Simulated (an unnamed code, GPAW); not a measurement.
## TeWSe (model structure): second-harmonic generation and kin

Wanted: χ(2) of TeWSe (model structure) below and across the gap. The cell was made here by substitution or stacking, whether or not such a phase is known. The cell is first relaxed with the unnamed code.

Program: GPAW 26.7.0. Level of theory: DFT, PBE, plane-wave PAW (GPAW data sets), scalar-relativistic, independent-particle second-harmonic generation. Results are calculated unless marked as measured.

## Step 1: Starting point

The cell holds 3 atoms: 1 W, 1 Te and 1 Se. Its edges and angles: a = 3.429 Å, b = 3.429 Å, c = 30.708 Å, α = 90.0°, β = 90.0°, γ = 120.0°. The Te of the upper face replaced by Se in a single layer of Te2W. Vacuum lies along c. The height across the vacuum is the one that the program set for its solve, not the one typed.

## Step 2: Relaxation

The structure was built or cut out here, so it is relaxed before any spectrum is computed.

This step: DFT, PBE, plane-wave PAW, default files, scalar-relativistic, relaxation (unnamed code).

input.yaml

```yaml
crystal:
  lattice:
    - [3.4289019093, 2.9e-09, 0.0]
    - [-1.7144509572, 2.9695161591, 0.0]
    - [0.0, 0.0, 19.58657358]
  atoms:
    - { symbol: W, position: [0.6666666667, 0.3333333333, 0.5] }
    - { symbol: Te, position: [0.0, 0.0, 0.41182941] }
    - { symbol: Se, position: [0.0, 0.0, 0.58817059] }
  periodic: [true, true, false]
kpoints:
  mp_grid: { grid: [8, 8, 1] }
scf:
  occupations: { method: fermi_dirac, width: 0.05 }
hamiltonian:
  xc: pbe
output:
  forces: true
  stress: true
relax:
  f_tol: 0.02
  max_steps: 50
  cell: {}
```

Launch:

```bash
> dft run input.yaml --threads 1 --pin off --max-ram 4096MiB --backend cpu --events-out ev --progress --plain --runs-dir out
```

Numbers of over 12 decimals in the logs are rounded to 6 here.

The log of the run:

```text
[...]
cell:  # Å, volume = 314.2128 Å³
    - [3.437336, 2.9294312790382423e-9, 0]
    - [-1.718668, 2.976820, 0]
    - [0, 0, 30.707839]
  atoms:
    - { symbol: W, position: [0.666667, 0.333333, 0.321620] }
    - { symbol: Te, position: [1.2335811382928863e-17, 2.0559685648985348e-18, 0.260640] }
    - { symbol: Se, position: [1.2335811382928863e-17, 2.0559685648985348e-18, 0.374495] }
[key lines of the parts left out:]
SCF converged after 8 iterations
Free energy (F): -22834.706123 eV
Fermi energy:    -4.243200 eV
P = ½ c Tr σ = -0.0026 N/m
```

The job ended after 48 s (1 thread of Arm Neoverse V2, shared host; peak memory 0.49 GiB).

With the open boundary the program solves in a cell lengthened to 30.7 Å along the normal; volumes below are of that cell.

The steps of the relaxation:

```csv
step,energy less that of the first step (eV),largest force component (eV/Å),volume (Å³)
1,0.0000,3.3019,312.67
2,0.1135,3.4396,314.77
3,-0.1990,0.5620,315.23
4,-0.2113,0.1511,315.93
5,-0.2124,0.0513,313.76
6,-0.2125,0.0003,314.21
7*,-0.2125,0.0004,314.21
```

Relaxation steps marked * repeat the geometry before them on a plane-wave basis chosen anew for their cell, so energy and pressure can jump there. Relaxation step 2 was tried and not accepted.

The run keeps the 6 symmetry operations that it works with, so distortions that break them were not tested.

```csv
cell as run,before,after,change
a (Å),3.429,3.437,+0.2 %
b (Å),3.429,3.437,+0.2 %
```

The atoms that moved most (Å, along periodic axes as changes of fractional coordinates times the final cell, across vacuum about the mean position):

```csv
atom,dx,dy,dz,length
W1,0.000,0.000,0.083,0.083
Te2,0.000,0.000,-0.063,0.063
Se3,0.000,0.000,-0.020,0.020
```

Final coordinates:

```
W Te Se
1.0
     3.43734    0.00000    0.00000
    -1.71867    2.97682    0.00000
     0.00000    0.00000   30.70784
W Te Se
1 1 1
Direct
  0.66667 0.33333 0.32162
  0.00000 0.00000 0.26064
  0.00000 0.00000 0.37449
```

The relaxation ends with a largest force component of 3.8e-4 eV/Å.

## Step 3: Ground state

The self-consistent density comes first; it also tells whether there is a gap, which decides the occupations and the need for a Drude term.

This step: DFT, PBE, plane-wave PAW (GPAW data sets), scalar-relativistic, ground state (GPAW 26.7.0).

The cell differs from the one that the last finished run ended in (c 30.708 → 19.587 Å).

gs.py

```python
from ase import Atoms
from ase.dft.bandgap import bandgap
from gpaw import GPAW, PW, FermiDirac

atoms = Atoms(['W', 'Te', 'Se'],
              cell=[[3.437336231994, 0.000000002893, 0.000000000000],
                    [-1.718668118503, 2.976820496809, 0.000000000000],
                    [0.000000000000, 0.000000000000, 19.586573580000]],
              scaled_positions=[[0.666666666667, 0.333333333333, 0.506353324100],
                                [0.000000000000, 0.000000000000, 0.410749161900],
                                [0.000000000000, 0.000000000000, 0.589250838100]],
              pbc=[True, True, False])
atoms.calc = GPAW(mode=PW(500), xc='PBE', kpts={'size': (8, 8, 1), 'gamma': True},
                  occupations=FermiDirac(0.05), maxiter=150, txt='gs.txt')
print('energy (eV)', atoms.get_potential_energy())
print('Fermi level (eV)', atoms.calc.get_fermi_level())
print('valence electrons', atoms.calc.get_number_of_electrons())
print('gap (eV)', bandgap(atoms.calc, output=None)[0])
print('direct gap (eV)', bandgap(atoms.calc, direct=True, output=None)[0])
atoms.calc.write('gs.gpw')
```

Launch:

```bash
> OMP_NUM_THREADS=1 python gs.py
```

The log of the run:

```text
__  _  _
 | _ |_)|_||  |
 |__||  | ||/\| - 26.7.0

Versions:
  Python: 3.12.14
  ASE:    3.29.0
  Numpy:  2.5.5
  Scipy:  1.18.1
  Libxc:  7.0.0

Input parameters:
  mode=PW(ecut=500.0),
  kpts=MonkhorstPack(size=(8, 8, 1), gamma=True),
  maxiter=150,
  occupations=Occupations(name='fermi-dirac', width=0.05, fixmagmom=False),
  xc=XC(name='PBE')

Diagonalizing LCAO Hamiltonian
Converting LCAO to pw mode

       Se

[...]
|          6 |        -6.208 |     2.000 |
[...]
|         18 |         4.257 |     0.000 |
|         19 |         4.523 |     0.000 |

Gap: 1.649 eV
Transition (v -> c):
  (s=0, k=6, n=12, [0.38, 0.38, 0.00]) -> (s=0, k=6, n=13, [0.38, 0.38, 0.00])
No difference between direct/indirect transitions
vacuum-level: 4.501  # V

--- standard output ---
energy (eV) -19.150813
Fermi level (eV) 0.250183
valence electrons 26.0
gap (eV) 1.649099
direct gap (eV) 1.649099
[key lines of the parts left out:]
Converged in 15 steps
Free energy:     -19.150813
dipole moment: (-10.651603, -25.360914, -0.055643)  # |e|*Ang
```

This step gave:

- energy: -19.15 eV
- Fermi energy: 0.2502 eV
- gap on the k-mesh: 1.649 eV
- direct gap on the mesh: 1.649 eV
- electrons: 26

There is a gap, 1.65 eV on this mesh (points off the mesh can give less).

## Step 4: Momentum matrix elements

Second-order sums need momentum matrix elements between all pairs of bands on a mesh that isn't folded by the point group.

This step: DFT, PBE, plane-wave PAW (GPAW data sets), scalar-relativistic, bands at fixed density, momentum matrix elements (GPAW 26.7.0).

nlo.py

```python
from ase.dft.bandgap import bandgap
from gpaw import GPAW, FermiDirac
from gpaw.nlopt.matrixel import make_nlodata

calc = GPAW('gs.gpw').fixed_density(kpts={'size': (16, 16, 1), 'gamma': True}, nbands=35, convergence={'bands': 29},
                                    occupations=FermiDirac(0.001), symmetry={'point_group': False, 'time_reversal': True}, txt='nlo.txt')
print('gap (eV)', bandgap(calc, output=None)[0])
print('direct gap (eV)', bandgap(calc, direct=True, output=None)[0])
print('top band over the Fermi level (eV)', min(calc.get_eigenvalues(kpt=k)[28] for k in range(len(calc.get_ibz_k_points()))) - calc.get_fermi_level())
calc.write('nlo.gpw', mode='all')
make_nlodata('nlo.gpw', ni=1, nf=29).write('mml.npz')
```

Launch:

```bash
> OMP_NUM_THREADS=1 python nlo.py
```

The log of the run:

```text
Diagonalizing LCAO Hamiltonian
Converting LCAO to pw mode
convergence criteria:
- Maximum integral of absolute [eigenst]ate change: 4e-08 eV^2 / valence electron
maximum number of iterations: 150

SCF iterations
|iter     |      energy | eigst |  dens |
|iter:   1||             | +2.54 |       |
|iter:   2||             | +1.18 |       |
|iter:   3||             | +0.00 |       |
[...]
|iter:   9||             | -6.30 |       |
|iter:  10||             | -7.05 |       |
|iter:  11||             | -7.65c|       |
SCF steps: 11
  __  _  _
 | _ |_)|_||  |
[...]
Versions:
  Python: 3.12.14
  ASE:    3.29.0
  Numpy:  2.5.5
  Scipy:  1.18.1
  Libxc:  7.0.0

Input parameters:
  mode=PW(ecut=500.0),
  convergence={'bands': 29},
  gpts=array([ 18,  18, 105]),
  kpts=MonkhorstPack(size=(16, 16, 1), gamma=True),
  maxiter=150,
  nbands=35,
  occupations=Occupations(name='fermi-dirac', width=0.001, fixmagmom=False),
  parallel={},
  symmetry=Symmetry(point_group=False),
  xc=XC(name='PBE')

--- standard output ---
gap (eV) 1.448646
direct gap (eV) 1.448646
top band over the Fermi level (eV) 9.659853
Calculating momentum matrix elements for spin channel 0.
```

Read-outs, printed or worked out from the files:

* direct gap on the mesh: 1.449 eV

## Step 5: Second-harmonic generation

The second-order response, which needs sums over three bands.

This step: DFT, PBE, plane-wave PAW (GPAW data sets), scalar-relativistic, independent-particle second-harmonic generation (GPAW 26.7.0).

shg.py

```python
import numpy as np
from gpaw.mpi import world
from gpaw.nlopt.basic import NLOData
from gpaw.nlopt.shg import get_shg

nlodata = NLOData.load('mml.npz', comm=world)
w = np.linspace(0.05, 6, 121)
for pol in ['xxy', 'xxz', 'zxx']:
    x = get_shg(nlodata, freqs=w, eta=0.05, pol=pol, eshift=0, gauge='lg', out_name=f'shg_{pol}.npy')
    np.savetxt(f'shg_{pol}.txt', np.c_[w, x[1].real * 1e12, x[1].imag * 1e12], fmt='%.5g', header='eV, Re and Im chi(2) in pm/V')
```

Launch:

```bash
> OMP_NUM_THREADS=1 python shg.py
```

The log of the run:

```text

--- standard output ---
Calculating SHG spectrum (in 1 cores).
Calculation in the lg gauge for element xxy.

Calculating SHG spectrum (in 1 cores).
Calculation in the lg gauge for element xxz.

Calculating SHG spectrum (in 1 cores).
Calculation in the lg gauge for element zxx.
```

Numbers from this step:

| Quantity | Value |
| --- | --- |
| largest chi(2) component at low energy | 175.6 nm pm/V |
| largest chi(2) at a resonance | 958.8 nm pm/V |

Sum at mesh points, not converged in k. Table of |χ(2)(−2ω;ω,ω)| by pump photon energy; values in nm pm/V:

```csv
pump photon energy (eV),xxy,xxz,zxx
0.25,195,5.84,50.2
0.50,291,13.2,59.8
0.75,570,67.4,76.8
1.00,382,50.2,42.0
1.25,645,120,184
1.50,345,124,174
1.75,519,224,169
2.00,405,153,139
2.25,831,277,492
2.50,465,171,257
2.75,127,174,267
3.00,302,111,254
3.25,394,137,136
3.50,221,103,231
3.75,64.8,75.3,67.8
4.00,159,51.3,52.8
4.25,117,79.1,95.0
4.50,75.7,75.3,302
4.75,127,138,147
5.00,37.6,107,280
5.25,38.3,109,11.3
5.50,61.2,15.9,62.6
5.75,38.6,29.1,68.9
6.00,24.4,20.5,56.2
```

## Step 6: What came out

* largest chi(2) component at low energy (second-harmonic generation, xxy): 176 nm pm/V

**Reading.** The largest component at low energy is 176 nm pm/V; the highest resonance of the components run reaches 959 nm pm/V on the program's fine grid, a height that hangs on mesh and broadening. Heights and fine structure depend on the k-mesh and the broadening typed. These are independent-particle sums without local fields or excitons, and a gap that is too small makes χ(2) too large. The scripts print values over the cell's volume; the tables give them times the cell height, 1.96 nm. Spin-orbit coupling is left out although heavy atoms are present. Besides steps told in other documents, this task had 1 run with a known fault of program or setting; those not told in a step above aren't shown.

[Machine, clock and banner lines and Python warnings are left out of the logs.]

[Logs are printed without paths, hosts, clocks, repeated set-up lines and the standing remarks that a program may print on its own settings, such as how far it seeks lower states.]

[Hosts, paths, dates, database ids (printed as entryN), source tags and the programs' standing remarks are cut or masked in the printed files.]
